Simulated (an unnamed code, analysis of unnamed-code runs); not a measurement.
# O_i (6-fold void) (+1) in a 56-atom cell of Na2MoO4 (Fd-3m), part 2 of 2

Wanted: the geometry of O_i (6-fold void) at charge +1 in Na2MoO4 (Fd-3m), and the states that it brings. We take a cell of 56 host atoms with 1 O put in.

unnamed code; plane-wave PAW DFT, PBEsol; relaxation and single points of a defect supercell at fixed charge in a uniform background.

So far. Step 2 (Relaxing the atoms, PBEsol): Among the atoms that came to bonding distance: O54–O57 1.37 Å (from 1.98).

**3. Single point**

Level of this step: plane-wave PAW DFT, PBEsol; single point of a charged defect supercell on the structure relaxed with PBEsol; PAW set soft_1 (unnamed code).

This run also reports how far each state near the gap is spread, and the spin density at the nuclei.

qp1_M1.point/input.yaml reads:

```yaml
crystal:
  checkpoint: "../qp1_M1.relax_smeared.run"
  host: checkpoint
total_charge: 1
basis:
  ecutwfc: 420
  xc_grid: 2
hamiltonian:
  xc: pbesol
  pseudopotentials: { kind: paw, paw: { folder: soft_1 }, xc_functional: pbe }
kpoints:
  mp_grid: { grid: [1, 1, 1] }
magnetization:
  spin_polarized: true
  initial_magnetization: 1
  spin_locking: { lock_magnetization: hard }
scf:
  occupations: { method: fermi_dirac, width: 0.01 }
  max_iter: 80
output:
  forces: true
  eigenvalues: true
  charged_corrections:
    epsilon: 2.94
    static_epsilon: 6.43
    defect_position: [0.397476, 0.625, 0.352524]
  eigenstates: { localisation: true }
  populations: true
  efg: {}
checkpoint:
  read: "../qp1_M1.relax_smeared.run"
  write: "../qp1_M1.point.run"
  compress: false
  write_wavefunctions: false
  write_every: 100000
```

Command:

```console
dft run input.yaml --threads 4 --pin off --max-ram 11304MiB --backend cpu --events-out ev --progress --plain --runs-dir out
```

Numbers of over 12 decimals in the logs are rounded to 6 here.

Log:

```text
[...]
crystal.checkpoint: the structure is that of <dir>, a `relax` run, at its step 19: its result, under pbesol at a charge of 1 e; 57 atoms read, 0 with a starting moment; crystal.structure_sha256 for this input is
Mo: output.efg is read without spin–orbit coupling, which moves field gradients at and beside such atoms by some per cent and up to a factor of two; PAW files take it under magnetization.noncollinear and magnetization.spin_orbit
[...]
Crystal: 57 atoms, lattice volume = 750.087 Å³
Basis set: ecut = 420 eV, 14771 PW (Γ), exchange–correlation on 128×128×128 points (8 copies of the dense FFT grid, shifted against one another)
Bands: 284, of which v1, the nominal top of the filled ones, is band 227 counted from 1 (226 counted from 0)
Symmetry: 1 space group operations
[...]
k-points: 1
[...]
Stability of the state it starts from, as read at its close in the collinear treatment: not read negative (Ritz values of 1 − χ₀K, real part plus size of imaginary part, from 0.96 to 1.0, by its mixing steps under no symmetry); [...]
Starting moments: Σ|m| = 1 μB on 57 of 57 sites; this step starts from the density that it was given
[...]
SCF iter   1: F=—  HF=-81337.850982 eV  |F-HF|=—  |Δ(HF+E_count)|=         —  Δρ=6.70e-7 (↑4.82e-7 ↓6.70e-7)  dr2=1.05e-8  dr2_m=2.17e-10  M=1.000 μB ∫|m|=1.138 μB  β_m=0.30  ethr=7.31e-12  ⟨swp⟩=3.0  Hψ=1344  notcnv=0
[...]
SCF iter   2: F=-81337.850982 eV  HF=-81337.850982 eV  |F-HF|=3.49e-10  |Δ(HF+E_count)|=   1.08e-9  Δρ=1.98e-7 (↑1.92e-7 ↓1.98e-7)  dr2=1.22e-9  dr2_m=3.77e-11  M=1.000 μB ∫|m|=1.138 μB  ethr=2.31e-12  ⟨swp⟩=2.0  Hψ=933  notcnv=0
SCF 1 converged in 2 iterations: F = -81337.850982 eV  dr2 = 1.22e-9
[...]
SCF converged after 2 iterations
[...]
Magnetization: 1.0000 μB (227.0000 up, 226.0000 down)
Absolute magnetization: 1.1387 μB (∫|ρ↑−ρ↓|, with the PAW one-centre terms)
[...]
Per-site moments (μB) at R_I (Å): [(-5.190520847743709e-6, 0.965167), (0.000210835, 0.964931), (8.57043666151397e-5, 0.972844), [... 54 left out ...]
Free energy (F): -81337.850982 eV
[...]
Internal energy: -81337.850982 eV  (E = F + TS)
E sigma→0 (E₀):  -81337.850982 eV
Fermi energy:    4.647386 (↑ 6.016268, ↓ 4.644338) eV
[...]
--- Forces (eV/Å), atoms counted from 1 ---
  atom   1  Na    -0.00041279     0.00040077     0.00014564
  atom   2  Na     0.00109684     0.00103687     0.00064322
  [... 5 atoms left out ...]
  atom   8  Na    -0.00056211    -0.00091388    -0.00050912
  [... 11 atoms left out ...]
  atom  20  Mo    -0.00490816    -0.00311192     0.00096833
  [... 1 atom left out ...]
  atom  22  Mo    -0.00045498    -0.00017790     0.00162742
  [... 3 atoms left out ...]
  atom  26  O     -0.00194705    -0.00095401     0.00021267
  [... 3 atoms left out ...]
  atom  30  O     -0.00002998    -0.00082889    -0.00104876
  [... 5 atoms left out ...]
  atom  36  O      0.00435848     0.00387908    -0.00359753
  [... 5 atoms left out ...]
  atom  42  O     -0.00048606    -0.00002545    -0.00024369
  [... 6 atoms left out ...]
  atom  49  O      0.00300524     0.00225097     0.00248134
  [... 4 atoms left out ...]
  atom  54  O     -0.00043163    -0.00220684     0.00519142
  [... 2 atoms left out ...]
  atom  57  O     -0.00318520     0.00064197    -0.00444208
  max |Σ_I F_I| component: 2.02e-4 eV/Å
--- PAW observables at the nuclei: V_zz in 10²¹ V/m², potentials from the cell's mean, atoms counted from 1 ---
  [... 14 lines on atoms farther from the defect left out ...]
  atom   8  Na V_zz =    +0.964006   η = 0.2116   by run symmetry: allowed
            electrostatic potential = -978.969296 V   contact ρ = 5894.997651 e/Å³   contact ρ_s (e/Å³): all electrons -0.002677, valence -0.002613
  [... 22 lines on atoms farther from the defect left out ...]
  atom  20  Mo V_zz =    -2.233589   η = 0.2962   by run symmetry: allowed
[...]
atom  22  Mo V_zz =   -13.533749   η = 0.7056   by run symmetry: allowed
[...]
atom  26  O  V_zz =    -3.181503   η = 0.5274   by run symmetry: allowed
[...]
atom  30  O  V_zz =    +2.096385   η = 0.1021   by run symmetry: allowed
[...]
atom  36  O  V_zz =    -1.912932   η = 0.9488   by run symmetry: allowed
[...]
atom  42  O  V_zz =    -3.212181   η = 0.5486   by run symmetry: allowed
[...]
atom  49  O  V_zz =    -1.936940   η = 0.9101   by run symmetry: allowed
[...]
atom  54  O  V_zz =   +20.212321   η = 0.3773   by run symmetry: allowed
[...]
atom  57  O  V_zz =   +21.487920   η = 0.4502   by run symmetry: allowed
[...]
--- Charged-cell corrections in eV (Makov–Payne, q = +1.000 e, ε = 2.940 of the electrons, 6.430 with the ions) ---
[...]
E_corr1          = +0.764731  (monopole, q²α_M/2εL)
  F Makov-Payne    = n/a  (the rows are of the electrons' constant alone; dft place-levels tells what screens the charge)
[...]
--- Band table (eV) ---
[...]
--- Löwdin populations: 57 sites ---
  site symbol       q [e]    m [muB]
     0     Na      8.2592    -0.0000
     1     Na      8.2594    -0.0001
  [... 5 atoms left out ...]
     7     Na      8.2571    -0.0001
  [... 11 atoms left out ...]
    19     Mo     12.4083    -0.0128
  [... 1 atom left out ...]
    21     Mo     12.3983    -0.0162
  [... 3 atoms left out ...]
    25      O      6.5874     0.0007
  [... 3 atoms left out ...]
    29      O      6.6912     0.0006
  [... 5 atoms left out ...]
    35      O      6.6707     0.0566
  [... 5 atoms left out ...]
    41      O      6.5868     0.0004
  [... 6 atoms left out ...]
    48      O      6.6713     0.0587
  [... 4 atoms left out ...]
    53      O      6.1882     0.3749
  [... 2 atoms left out ...]
    56      O      6.2134     0.4219
  spilling = 0.004594 (of n_electrons = 453.000000)
```

Run time: 14 s. Hardware: 4 threads of Arm Neoverse V1, shared host; peak memory 1.4 GiB.

States next to the filling edge at the first k-point, on the run's own zero (eigenstates.tsv). The participation number counts the atoms that a state is spread over, of 57; bands count from 0.

```csv
spin,band,energy (eV),occupation,participation,largest share on,share
down,220,4.235,1.00,15.2,O47,0.13
down,221,4.256,1.00,18.3,O31,0.12
down,222,4.273,1.00,17.1,O55,0.12
down,223,4.280,1.00,22.5,O38,0.10
down,224,4.285,1.00,18.6,O38,0.11
down,225,4.295,1.00,18.0,O33,0.12
down,226,4.988,0.00,3.7,O57,0.38
down,227,7.765,0.00,3.0,Mo22,0.54
down,228,8.179,0.00,3.1,Mo22,0.52
down,229,8.673,0.00,7.1,Mo22,0.33
down,230,8.766,0.00,8.5,Mo20,0.30
up,221,4.224,1.00,15.6,O47,0.12
up,222,4.253,1.00,17.1,O31,0.14
up,223,4.271,1.00,16.8,O55,0.14
up,224,4.273,1.00,17.7,O38,0.11
up,225,4.280,1.00,17.4,O31,0.12
up,226,4.295,1.00,17.4,O33,0.12
up,227,7.734,0.00,3.0,Mo22,0.54
up,228,8.160,0.00,3.1,Mo22,0.53
up,229,8.644,0.00,5.7,Mo22,0.38
up,230,8.753,0.00,6.6,Mo20,0.35
up,231,8.756,0.00,7.6,Mo20,0.32
```

Under PBEsol at the zone centre alone, the highest filled state is spin up, spread over 17 of 57 atoms, and the lowest empty one, 0.69 eV above it, is spin down, spread over 4 of 57 atoms.

Valence electrons by atom (Löwdin), nearest atoms first, with the excess over far atoms of the same element, which can also hold differences between inequivalent host sites (the log counts sites from 0):

```csv
atom,distance from the centre (Å),electrons,excess
O57,1.40,6.213,-0.479
Mo20,1.98,12.408,-0.003
O36,1.99,6.671,-0.021
Mo22,2.06,12.398,-0.013
O49,2.19,6.671,-0.021
O30,2.26,6.691,-0.001
O26,2.28,6.587,-0.105
O42,2.45,6.587,-0.105
```

The largest moments in the atoms' spheres: O57 0.28, O54 0.25, O49 0.05, O36 0.05, O50 0.04, O34 0.04 μB.

Contact couplings A = (2/3) μ0 ge μB gN μN ρs / (2S h), for each element's most abundant magnetic isotope:

```csv
atom,isotope,distance from the centre (Å),contact spin density (e/Å³),A (MHz)
O57,17O,1.40,0.163,-14.7
O54,17O,2.56,0.154,-13.8
Mo22,95Mo,2.06,-0.218,9.5
O49,17O,2.19,0.0493,-4.4
O36,17O,1.99,0.0472,-4.2
O50,17O,4.80,0.0469,-4.2
O34,17O,4.90,0.0449,-4.0
Mo20,95Mo,1.98,-0.0664,2.9
Na14,23Na,4.49,-0.0122,-2.1
Na9,23Na,3.27,-0.0114,-2.0
```

From the caveats of place-levels on the PBEsol run of this state at the zone centre alone, each cut to its opening words:

- charge +1 (1 μB): its only k-point is the zone centre, where a defect's energies can be off by tenths of an eV or more
- charge +1 (1 μB): flagged: stability check not made

**4. What came out**

```yaml
charge: +1
total_moment: 1.00 μB, locked in the input
energy_gained_in_the_first_finished_relaxation_of_this_state_as_set_up: 5.20 eV, from the start as set up
largest_displacement_from_the_places_given_at_the_start: 1.40 Å
neighbours_of_o57: O 1.37, Mo 2.10, Na 2.41, Na 2.42, O 2.59, O 2.60 Å
correction_by_place_levels_image_charge_and_alignment_pbesol: 0.46 eV
highest_filled_state_at_the_first_k_point: spin up, spread over 17 of 57 atoms
lowest_empty_state_at_the_first_k_point: 0.69 eV above it, spin down, spread over 4 of 57 atoms
largest_moment_in_an_atom_s_sphere: 0.28 μB on O57
largest_contact_hyperfine_coupling: -14.7 MHz (17O, O57)
```

At charge +1 the cell relaxes by 5.20 eV from its start (a figure that depends in part on that start) in its first finished relaxation; after the last one (PBEsol) atoms stand up to 1.40 Å from the places given at the start; at the first k-point the highest filled state is spread over 17 of 57 atoms and the lowest empty one lies 0.69 eV above it. place-levels (PBEsol) holds charge +1 at 1 μB, and puts (+1/0) at 0.54 eV above the valence top, with a gap of 4.45 eV. The energy fell by 5.204 eV from the randomly displaced start; against the sites as typed, O57 ends farthest off, by 1.40 Å, once the mean shift is taken out. O57 ends 1.40 Å from where it was put, so the defect's name tells the start alone. Against a neutral run at the same places, place-levels reads the difference in charge as narrow (1.28 Å where it is widest against the cell, wide from 1.57 Å); the carrier so read can be that of either run. Limits: sampling at the zone centre alone can move energies of charged and open-shell states by tenths of an eV or more in cells of this size; PBEsol makes the gap too small and tends to spread out bound carriers.

[Logs are printed without paths, hosts, clocks, repeated set-up lines and the standing remarks that a program may print on its own settings, such as how far it seeks lower states.]

[Hosts, paths, dates, database ids (printed as entryN), source tags and the programs' standing remarks are cut or masked in the printed files.]

[A defect's name tells the site on which it was built; relaxed atoms can leave that site.]

[For some hosts the program warned that the k-mesh of the response run may be too coarse for force constants and the static dielectric constant; such warnings are not shown here.]
